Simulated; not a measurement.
# Optical spectrum of IrSI (model structure), level by level

Settings are changed, step by step, from a base run on IrSI (model structure). The structure is a model built here, which may or may not match a known phase.

Main program and level: unnamed code; DFT, PBE, plane-wave PAW, default files, scalar-relativistic, independent-particle optical response without local fields.

Report form: the programs' logs are mostly left out.

## 1. The structure

The cell holds 3 atoms: 1 Ir, 1 I and 1 S. Its edges and angles: a = 3.680 Å, b = 3.680 Å, c = 29.319 Å, α = 90.0°, β = 90.0°, γ = 120.0°. All Co replaced by Ir in a single layer of CoSI. Vacuum lies along c. The height across the vacuum is the one that the program set for its solve, not the one typed.

## 2. Relaxation

Spectra hang on bond lengths, so the cell is first brought to its minimum.

This step: DFT, PBE, plane-wave PAW, default files, scalar-relativistic, relaxation.

input.yaml

```yaml
crystal:
  lattice:
    - [3.67985671, 0.0, 0.0]
    - [-1.841804, 3.18576576, 0.0]
    - [0.0, 0.0, 18.66226539]
  atoms:
    - { symbol: Ir, position: [0.0, 0.0, 0.51584823] }
    - { symbol: I, position: [0.33589816, 0.66410184, 0.42607001] }
    - { symbol: S, position: [0.66656581, 0.33343419, 0.57392999] }
  periodic: [true, true, false]
kpoints:
  mp_grid: { grid: [8, 8, 1] }
scf:
  occupations: { method: fermi_dirac, width: 0.05 }
hamiltonian:
  xc: pbe
  pseudopotentials: { kind: paw }
output:
  forces: true
  stress: true
relax:
  f_tol: 0.02
  max_steps: 50
  cell: {}
```

The run is started by

```console
> dft run input.yaml --threads 4 --pin off --max-ram 8192MiB --backend cpu --events-out ev --progress --plain --runs-dir out
```

It took 20 s on 4 threads of Intel Xeon Platinum 8488C (Sapphire Rapids), shared host; peak memory 0.75 GiB; 77 s of CPU time.

With the open boundary the program solves in a cell lengthened to 29.3 Å along the normal; volumes below are of that cell.

The steps of the relaxation:

| step | energy less that of the first step (eV) | largest force component (eV/Å) | volume (Å³) |
| --- | --- | --- | --- |
| 1 | 0.0000 | 0.6859 | 343.71 |
| 2 | -0.0002 | 0.8773 | 338.65 |
| 3 | -0.0296 | 0.0492 | 341.89 |
| 4 | -0.0312 | 0.1174 | 339.94 |
| 5 | -0.0327 | 0.0987 | 337.45 |
| 6 | -0.0332 | 0.0009 | 336.46 |
| 7* | -0.0329 | 0.0008 | 336.46 |

Relaxation steps marked * repeat the geometry before them on a plane-wave basis chosen anew for their cell, so energy and pressure can jump there. Relaxation step 2 was tried and not accepted.

The run keeps the 2 symmetry operations that it works with, so distortions that break them were not tested.

| cell as run | before | after | change |
| --- | --- | --- | --- |
| a (Å) | 3.680 | 3.640 | -1.1 % |
| b (Å) | 3.680 | 3.640 | -1.1 % |
| γ (°) | 120.03 | 120.00 | -0.0 % |

The atoms that moved most (Å, along periodic axes as changes of fractional coordinates times the final cell, across vacuum about the mean position):

| atom | dx | dy | dz | length |
| --- | --- | --- | --- | --- |
| I2 | -0.010 | 0.006 | -0.095 | 0.096 |
| S3 | 0.005 | -0.003 | 0.069 | 0.070 |
| Ir1 | 0.005 | -0.003 | 0.026 | 0.026 |

The relaxed structure:

```xyz
3
Lattice="3.6402 0.0010 0.0000 -1.8211 3.1520 0.0000 0.0000 0.0000 29.3188" Properties=species:S:1:pos:R:3
Ir    0.0045   -0.0026    9.6524
I     0.0038    2.0991    7.8565
S     1.8244    1.0487   10.7802
```

The relaxation ends with a largest force component of 8.0e-4 eV/Å.

## 3. Spectrum

With the density converged, the vertical transitions are summed over the zone.

This step: DFT, PBE, plane-wave PAW, default files, scalar-relativistic, independent-particle optical response without local fields.

input.yaml

```yaml
crystal:
  lattice:
    - [3.6402390401, 0.0010432255, 0.0]
    - [-1.8210718191, 3.1519896553, 0.0]
    - [0.0, 0.0, 29.3188043746]
  atoms:
    - { symbol: Ir, position: [0.000825085, -0.000825085, 0.3292233092] }
    - { symbol: I, position: [0.3341379831, 0.6658620169, 0.2679684679] }
    - { symbol: S, position: [0.6675009019, 0.3324990981, 0.3676893823] }
  periodic: [true, true, false]
kpoints:
  mp_grid: { grid: [8, 8, 1] }
scf:
  occupations: { method: fixed }
hamiltonian:
  xc: pbe
  pseudopotentials: { kind: paw }
output:
  optics:
    e_range: [0, 12]
    de: 0.05
    sigma: 0.1
    nscf_kmesh: { grid: [15, 15, 1] }
    bands: { spectra_wanted_up_to: 12 }
```

It took 63 s on 4 threads; peak memory 1.9 GiB; 4.1 min of CPU time.

Read-outs, printed or worked out from the files:

| Quantity | Value |
| --- | --- |
| static polarisability along x | 8.615 Å |
| onset (0.5 % absorbance, or the direct gap if higher) | 1.323 eV |
| strongest absorbance peak | 4.187 eV |
| peak absorbance | 17.20 % |
| least direct gap on the mesh | 1.323 eV |
| bands summed | 64 |
| spectra valid up to | 17.78 eV |
| program's estimate of the k-sum error in Im epsilon | 0.11 % |
| electrons in the f-sum | 22.59 |

The absorbance of the free sheet, E ∥ x or y has structure finer than the step of the table below, so its rows give means over 0.25 eV, whole bins alone (the curve runs from 0 to 12 eV). Peaks (eV: height): 1.550: 16.6, 2.200: 15.1, 2.850: 16.1, 4.200: 17.1, 4.500: 16.5, 9.850: 14.8, 11.300: 14.4.

Table of absorbance of the free sheet, E ∥ x or y by photon energy; means over each step:

| photon energy (eV) | absorbance of the free sheet, E ∥ x or y (%) |
| --- | --- |
| 0.75 | 0 |
| 1.00 | 0.00247 |
| 1.25 | 1.57 |
| 1.50 | 13.0 |
| 1.75 | 10.1 |
| 2.00 | 11.3 |
| 2.25 | 14.4 |
| 2.50 | 9.84 |
| 2.75 | 13.6 |
| 3.00 | 9.23 |
| 3.25 | 7.91 |
| 3.50 | 5.29 |
| 3.75 | 0.635 |
| 4.00 | 5.20 |
| 4.25 | 14.7 |
| 4.50 | 15.3 |
| 4.75 | 12.2 |
| 5.00 | 8.97 |
| 5.25 | 9.67 |
| 5.50 | 12.3 |
| 5.75 | 9.76 |
| 6.00 | 8.77 |
| 6.25 | 11.4 |
| 6.50 | 13.7 |
| 6.75 | 13.0 |
| 7.00 | 11.1 |
| 7.25 | 10.2 |
| 7.50 | 10.1 |
| 7.75 | 10.0 |
| 8.00 | 9.72 |
| 8.25 | 10.1 |
| 8.50 | 10.3 |
| 8.75 | 11.2 |
| 9.00 | 10.9 |
| 9.25 | 11.0 |
| 9.50 | 10.8 |
| 9.75 | 13.6 |
| 10.00 | 13.3 |
| 10.25 | 13.3 |
| 10.50 | 14.3 |
| 10.75 | 12.0 |
| 11.00 | 10.9 |
| 11.25 | 13.7 |
| 11.50 | 11.6 |
| 11.75 | 10.9 |

## 4. Spin-orbit coupling

Spin-orbit coupling splits p, d and f bands, most on heavy atoms, and doubles the states to solve for.

This step: DFT, PBE, plane-wave PAW, default files, with spin-orbit coupling, independent-particle optical response without local fields.

input.yaml: that of step 3 with these lines changed.

```diff
@@ -16,3 +16,6 @@
   xc: pbe
-  pseudopotentials: { kind: paw }
+  pseudopotentials: { kind: paw_fr }
+magnetization:
+  noncollinear: true
+  spin_orbit: true
 output:
```

Wall time 7.4 min (4 threads); peak memory 5.7 GiB; 27 min of CPU time.

Numbers from this step:

* static polarisability along x: 9.523 Å
* onset (0.5 % absorbance, or the direct gap if higher): 0.9547 eV
* strongest absorbance peak: 6.722 eV
* peak absorbance: 14.72 %
* least direct gap on the mesh: 0.9547 eV
* bands summed: 128
* spectra valid up to: 17.58 eV
* program's estimate of the k-sum error in Im epsilon: 0.08 %

The absorbance of the free sheet has structure finer than the step of the table below, so its rows give means over 0.25 eV, whole bins alone (the curve runs from 0 to 12 eV). Peaks (eV: height): base run 1.550: 16.6, 2.200: 15.1, 2.850: 16.1, 4.200: 17.1, 4.500: 16.5, 9.850: 14.8, 11.300: 14.4; spin-orbit coupling 2.850: 13.8, 4.550: 13.8, 5.300: 11.6, 6.700: 14.7, 10.450: 13.9, 11.300: 12.7.

The runs together. The absorbance of the free sheet by photon energy; means over each step:

| photon energy (eV) | base run (%) | spin-orbit coupling (%) |
| --- | --- | --- |
| 0.50 | 0 | 0 |
| 0.75 | 0 | 0.113 |
| 1.00 | 0.00247 | 4.49 |
| 1.25 | 1.57 | 6.61 |
| 1.50 | 13.0 | 7.80 |
| 1.75 | 10.1 | 9.19 |
| 2.00 | 11.3 | 9.60 |
| 2.25 | 14.4 | 10.4 |
| 2.50 | 9.84 | 10.1 |
| 2.75 | 13.6 | 12.1 |
| 3.00 | 9.23 | 11.3 |
| 3.25 | 7.91 | 7.71 |
| 3.50 | 5.29 | 5.34 |
| 3.75 | 0.635 | 5.31 |
| 4.00 | 5.20 | 7.66 |
| 4.25 | 14.7 | 12.2 |
| 4.50 | 15.3 | 13.2 |
| 4.75 | 12.2 | 12.0 |
| 5.00 | 8.97 | 9.54 |
| 5.25 | 9.67 | 11.0 |
| 5.50 | 12.3 | 9.77 |
| 5.75 | 9.76 | 9.83 |
| 6.00 | 8.77 | 11.7 |
| 6.25 | 11.4 | 11.6 |
| 6.50 | 13.7 | 12.2 |
| 6.75 | 13.0 | 14.0 |
| 7.00 | 11.1 | 10.8 |
| 7.25 | 10.2 | 10.9 |
| 7.50 | 10.1 | 9.97 |
| 7.75 | 10.0 | 10.6 |
| 8.00 | 9.72 | 10.8 |
| 8.25 | 10.1 | 9.84 |
| 8.50 | 10.3 | 10.4 |
| 8.75 | 11.2 | 10.7 |
| 9.00 | 10.9 | 11.1 |
| 9.25 | 11.0 | 11.4 |
| 9.50 | 10.8 | 11.3 |
| 9.75 | 13.6 | 12.8 |
| 10.00 | 13.3 | 13.0 |
| 10.25 | 13.3 | 13.2 |
| 10.50 | 14.3 | 13.6 |
| 10.75 | 12.0 | 12.0 |
| 11.00 | 10.9 | 11.1 |
| 11.25 | 13.7 | 12.2 |
| 11.50 | 11.6 | 11.3 |
| 11.75 | 10.9 | 10.5 |

The static polarisability goes from 8.61 to 9.52 Å, the least direct gap goes from 1.32 to 0.955 eV, the onset goes from 1.32 to 0.955 eV and the strongest peak, at 4.19 eV before, now lies at 6.72 eV (another peak of like height takes the lead), at 7.0 times the base run's time.

## 5. Functional LDA

The cell stays as it is, so only the potential changes with the functional.

This step: DFT, LDA, plane-wave PAW, default files, scalar-relativistic, independent-particle optical response without local fields.

input.yaml: that of step 4 with these lines changed.

```diff
@@ -15,7 +15,4 @@
 hamiltonian:
-  xc: pbe
-  pseudopotentials: { kind: paw_fr }
-magnetization:
-  noncollinear: true
-  spin_orbit: true
+  xc: lda
+  pseudopotentials: { kind: paw }
 output:
```

It took 62 s on 4 threads; peak memory 1.9 GiB; 4 min of CPU time.

This step gave:

* static polarisability along x: 9.313 Å
* onset (0.5 % absorbance, or the direct gap if higher): 1.284 eV
* strongest absorbance peak: 1.470 eV
* peak absorbance: 17.19 %
* least direct gap on the mesh: 1.284 eV
* bands summed: 63
* spectra valid up to: 17.69 eV
* program's estimate of the k-sum error in Im epsilon: 0.11 %
* electrons in the f-sum: 22.52

The absorbance of the free sheet has structure finer than the step of the table below, so its rows give means over 0.25 eV, whole bins alone (the curve runs from 0 to 12 eV). Peaks (eV: height): base run 1.550: 16.6, 2.200: 15.1, 2.850: 16.1, 4.200: 17.1, 4.500: 16.5, 9.850: 14.8, 11.300: 14.4; functional LDA 1.450: 16.9, 2.150: 15.9, 2.800: 16.1, 4.100: 16.7, 4.450: 16.6, 6.500: 14.4, 9.850: 14.4.

The runs together. Absorbance of the free sheet against photon energy; means over each step:

| photon energy (eV) | base run (%) | functional LDA (%) |
| --- | --- | --- |
| 0.75 | 0 | 0 |
| 1.00 | 0.00247 | 0.0183 |
| 1.25 | 1.57 | 3.87 |
| 1.50 | 13.0 | 14.5 |
| 1.75 | 10.1 | 9.73 |
| 2.00 | 11.3 | 12.9 |
| 2.25 | 14.4 | 14.1 |
| 2.50 | 9.84 | 9.85 |
| 2.75 | 13.6 | 14.4 |
| 3.00 | 9.23 | 7.47 |
| 3.25 | 7.91 | 8.37 |
| 3.50 | 5.29 | 3.76 |
| 3.75 | 0.635 | 0.630 |
| 4.00 | 5.20 | 9.09 |
| 4.25 | 14.7 | 14.2 |
| 4.50 | 15.3 | 15.4 |
| 4.75 | 12.2 | 11.5 |
| 5.00 | 8.97 | 8.97 |
| 5.25 | 9.67 | 10.1 |
| 5.50 | 12.3 | 11.8 |
| 5.75 | 9.76 | 9.30 |
| 6.00 | 8.77 | 9.22 |
| 6.25 | 11.4 | 12.7 |
| 6.50 | 13.7 | 13.9 |
| 6.75 | 13.0 | 11.5 |
| 7.00 | 11.1 | 12.0 |
| 7.25 | 10.2 | 10.0 |
| 7.50 | 10.1 | 9.09 |
| 7.75 | 10.0 | 10.4 |
| 8.00 | 9.72 | 9.56 |
| 8.25 | 10.1 | 10.3 |
| 8.50 | 10.3 | 10.4 |
| 8.75 | 11.2 | 11.2 |
| 9.00 | 10.9 | 10.9 |
| 9.25 | 11.0 | 10.6 |
| 9.50 | 10.8 | 10.7 |
| 9.75 | 13.6 | 13.4 |
| 10.00 | 13.3 | 13.6 |
| 10.25 | 13.3 | 13.1 |
| 10.50 | 14.3 | 14.0 |
| 10.75 | 12.0 | 11.7 |
| 11.00 | 10.9 | 10.9 |
| 11.25 | 13.7 | 13.2 |
| 11.50 | 11.6 | 11.9 |
| 11.75 | 10.9 | 10.2 |

The static polarisability goes from 8.61 to 9.31 Å, the least direct gap goes from 1.32 to 1.28 eV, the onset goes from 1.32 to 1.28 eV and the strongest peak, at 4.19 eV before, now lies at 1.47 eV (another peak of like height takes the lead), at about the same cost.

## 6. A changed input

In this try the input is made faulty on purpose, to show what that does.

This step: DFT, PBE, plane-wave PAW, default files, scalar-relativistic, independent-particle optical response without local fields.

input.yaml: that of step 5 with these lines changed.

```diff
@@ -14,4 +14,5 @@
   occupations: { method: fixed }
+  max_iter: 60
 hamiltonian:
-  xc: lda
+  xc: pbe
   pseudopotentials: { kind: paw }
@@ -21,3 +22,3 @@
     de: 0.05
-    sigma: 0.1
+    sigma: "0.1 ev"
     nscf_kmesh: { grid: [15, 15, 1] }
```

Run time: 0.02 s. Hardware: 4 threads; peak memory 0.032 GiB.

The run ended with an error.

The program's message: “Error: YAML parse error: error: line 23 column 12: unknown unit factor `ev` — a unit is read by its exact case: `eV` is a unit here, `ev` is not”

The change that led to it: output.optics.sigma = "0.1 ev".

The cure is to go back to the base run's input.

## 7. Coarser mesh, 9×9×1

The spectrum is a sum over the zone, so the mesh is the first thing to converge.

input.yaml: that of step 6 with these lines changed.

```diff
@@ -14,3 +14,2 @@
   occupations: { method: fixed }
-  max_iter: 60
 hamiltonian:
@@ -22,4 +21,4 @@
     de: 0.05
-    sigma: "0.1 ev"
-    nscf_kmesh: { grid: [15, 15, 1] }
+    sigma: 0.1
+    nscf_kmesh: { grid: [9, 9, 1] }
     bands: { spectra_wanted_up_to: 12 }
```

It took 33 s on 4 threads; peak memory 1.4 GiB.

This step gave:

| Property | Result |
| --- | --- |
| static polarisability along x | 8.616 Å |
| onset (0.5 % absorbance, or the direct gap if higher) | 1.323 eV |
| strongest absorbance peak | 4.187 eV |
| peak absorbance | 17.21 % |
| least direct gap on the mesh | 1.323 eV |
| bands summed | 64 |
| spectra valid up to | 17.78 eV |
| program's estimate of the k-sum error in Im epsilon | 0.1 % |
| electrons in the f-sum | 22.60 |

The absorbance of the free sheet has structure finer than the step of the table below, so its rows give means over 0.25 eV, whole bins alone (the curve runs from 0 to 12 eV). Peaks (eV: height): base run 1.550: 16.6, 2.200: 15.1, 2.850: 16.1, 4.200: 17.1, 4.500: 16.5, 9.850: 14.8, 11.300: 14.4; coarser mesh, 9×9×1 1.550: 16.6, 2.200: 15.1, 2.850: 16.1, 4.200: 17.1, 4.500: 16.5, 9.850: 14.8, 11.300: 14.4.

The runs together. Absorbance of the free sheet against photon energy; means over each step:

| photon energy (eV) | base run (%) | coarser mesh, 9×9×1 (%) |
| --- | --- | --- |
| 0.75 | 0 | 0 |
| 1.00 | 0.00247 | 0.00247 |
| 1.25 | 1.57 | 1.57 |
| 1.50 | 13.0 | 13.0 |
| 1.75 | 10.1 | 10.1 |
| 2.00 | 11.3 | 11.4 |
| 2.25 | 14.4 | 14.4 |
| 2.50 | 9.84 | 9.84 |
| 2.75 | 13.6 | 13.6 |
| 3.00 | 9.23 | 9.22 |
| 3.25 | 7.91 | 7.92 |
| 3.50 | 5.29 | 5.29 |
| 3.75 | 0.635 | 0.635 |
| 4.00 | 5.20 | 5.20 |
| 4.25 | 14.7 | 14.7 |
| 4.50 | 15.3 | 15.3 |
| 4.75 | 12.2 | 12.2 |
| 5.00 | 8.97 | 8.97 |
| 5.25 | 9.67 | 9.67 |
| 5.50 | 12.3 | 12.3 |
| 5.75 | 9.76 | 9.76 |
| 6.00 | 8.77 | 8.77 |
| 6.25 | 11.4 | 11.4 |
| 6.50 | 13.7 | 13.7 |
| 6.75 | 13.0 | 13.0 |
| 7.00 | 11.1 | 11.1 |
| 7.25 | 10.2 | 10.2 |
| 7.50 | 10.1 | 10.1 |
| 7.75 | 10.0 | 10.0 |
| 8.00 | 9.72 | 9.72 |
| 8.25 | 10.1 | 10.1 |
| 8.50 | 10.3 | 10.3 |
| 8.75 | 11.2 | 11.2 |
| 9.00 | 10.9 | 10.9 |
| 9.25 | 11.0 | 11.0 |
| 9.50 | 10.8 | 10.8 |
| 9.75 | 13.6 | 13.6 |
| 10.00 | 13.3 | 13.3 |
| 10.25 | 13.3 | 13.3 |
| 10.50 | 14.3 | 14.3 |
| 10.75 | 12.0 | 12.0 |
| 11.00 | 10.9 | 10.9 |
| 11.25 | 13.7 | 13.7 |
| 11.50 | 11.6 | 11.6 |
| 11.75 | 10.9 | 11.0 |

The static polarisability hardly moves (8.615 to 8.616 Å), the least direct gap stays at 1.32 eV, the onset stays at 1.32 eV and the strongest peak stays at 4.19 eV, in 52 % of the base run's time.

## 8. Settings drawn wide

Against step 3, at the same geometry, the density grid and the cutoff change.

A run with unusual but legal settings.

input.yaml: that of step 7 with these lines changed.

```diff
@@ -22,3 +22,6 @@
     sigma: 0.1
-    nscf_kmesh: { grid: [9, 9, 1] }
+    nscf_kmesh: { grid: [15, 15, 1] }
     bands: { spectra_wanted_up_to: 12 }
+basis:
+  xc_grid: 2
+  ecutwfc: "550 eV"
```

It took 94 s on 4 threads; peak memory 2.6 GiB; 6.1 min of CPU time.

Read-outs, printed or worked out from the files:

| Property | Result |
| --- | --- |
| static polarisability along x | 8.613 Å |
| peak absorbance | 17.20 % |
| bands summed | 63 |
| spectra valid up to | 17.60 eV |
| program's estimate of the k-sum error in Im epsilon | 0.11 % |
| electrons in the f-sum | 22.47 |

The absorbance of the free sheet has structure finer than the step of the table below, so its rows give means over 0.25 eV, whole bins alone (the curve runs from 0 to 12 eV). Peaks (eV: height): base run 1.550: 16.6, 2.200: 15.1, 2.850: 16.1, 4.200: 17.1, 4.500: 16.5, 9.850: 14.8, 11.300: 14.4; settings drawn wide 1.550: 16.6, 2.200: 15.1, 2.850: 16.1, 4.200: 17.1, 4.500: 16.5, 9.850: 14.8, 11.300: 14.5.

The runs together. Absorbance of the free sheet against photon energy; means over each step:

| photon energy (eV) | base run (%) | settings drawn wide (%) |
| --- | --- | --- |
| 0.75 | 0 | 0 |
| 1.00 | 0.00247 | 0.00244 |
| 1.25 | 1.57 | 1.57 |
| 1.50 | 13.0 | 13.0 |
| 1.75 | 10.1 | 10.1 |
| 2.00 | 11.3 | 11.3 |
| 2.25 | 14.4 | 14.4 |
| 2.50 | 9.84 | 9.84 |
| 2.75 | 13.6 | 13.6 |
| 3.00 | 9.23 | 9.23 |
| 3.25 | 7.91 | 7.91 |
| 3.50 | 5.29 | 5.30 |
| 3.75 | 0.635 | 0.637 |
| 4.00 | 5.20 | 5.19 |
| 4.25 | 14.7 | 14.7 |
| 4.50 | 15.3 | 15.3 |
| 4.75 | 12.2 | 12.3 |
| 5.00 | 8.97 | 8.97 |
| 5.25 | 9.67 | 9.63 |
| 5.50 | 12.3 | 12.3 |
| 5.75 | 9.76 | 9.78 |
| 6.00 | 8.77 | 8.74 |
| 6.25 | 11.4 | 11.5 |
| 6.50 | 13.7 | 13.7 |
| 6.75 | 13.0 | 12.8 |
| 7.00 | 11.1 | 11.4 |
| 7.25 | 10.2 | 10.3 |
| 7.50 | 10.1 | 9.80 |
| 7.75 | 10.0 | 10.2 |
| 8.00 | 9.72 | 9.68 |
| 8.25 | 10.1 | 10.0 |
| 8.50 | 10.3 | 10.3 |
| 8.75 | 11.2 | 11.2 |
| 9.00 | 10.9 | 10.8 |
| 9.25 | 11.0 | 10.9 |
| 9.50 | 10.8 | 10.9 |
| 9.75 | 13.6 | 13.6 |
| 10.00 | 13.3 | 13.3 |
| 10.25 | 13.3 | 13.2 |
| 10.50 | 14.3 | 14.2 |
| 10.75 | 12.0 | 12.1 |
| 11.00 | 10.9 | 10.8 |
| 11.25 | 13.7 | 13.7 |
| 11.50 | 11.6 | 11.7 |
| 11.75 | 10.9 | 10.8 |

The static polarisability stays at 8.61 Å, the least direct gap stays at 1.32 eV, the onset stays at 1.32 eV and the strongest peak stays at 4.19 eV, at 1.5 times the base run's time.

## 9. The ladder

Missteps, static runs and runs along another axis are left out of this table.

Times are for 4 threads of Intel Xeon Platinum 8488C (Sapphire Rapids), shared host. The runs compared:

| no. | run | strongest absorbance peak (eV) | static polarisability along x (Å) | onset (0.5 % absorbance, or the direct gap if higher) (eV) | time | memory (GiB) |
| --- | --- | --- | --- | --- | --- | --- |
| 1 | spectrum | 4.187 | 8.615 | 1.323 | 63 s | 1.9 |
| 2 | spin-orbit coupling | 6.722 | 9.523 | 0.9547 | 7.4 min | 5.7 |
| 3 | functional LDA | 1.470 | 9.313 | 1.284 | 62 s | 1.9 |
| 4 | coarser mesh, 9×9×1 | 4.187 | 8.616 | 1.323 | 33 s | 1.4 |
| 5 | settings drawn wide | 4.187 | 8.613 | 1.323 | 94 s | 2.6 |

## 10. Summary of results

| Item | Value |
| --- | --- |
| static polarisability along x | 8.61 Å |
| onset (0.5 % absorbance, or the direct gap if higher) | 1.32 eV |
| strongest absorbance peak | 4.19 eV |
| peak absorbance | 17.2 % |

In words: The static polarisability, missteps apart, moves most in “spin-orbit coupling” (+11 %) and “functional LDA” (+8 %). It changes by under 1 % in “settings drawn wide” and “coarser mesh, 9×9×1”. Lines 0.1 eV wide carry a tail of absorption under the direct gap, past the threshold already at 1.23 eV. Excitons and phonon-assisted transitions are missing, and so are local fields; PBE gaps are as a rule too small, which pulls the onset down and the polarisability up. In the base run ε includes the program's bounded estimate of what the bands above those summed add. Spin-orbit coupling is left out of the base run although heavy atoms are present. In the base run the cell is 29.3 Å high, and the in-plane polarisability is (ε − 1) times that height over 4π; a run in another cell uses its own height.

[Logs are printed without paths, hosts, clocks, repeated set-up lines and the standing remarks that a program may print on its own settings, such as how far it seeks lower states.]

[Hosts, paths, dates, database ids (printed as entryN), source tags and the programs' standing remarks are cut or masked in the printed files.]
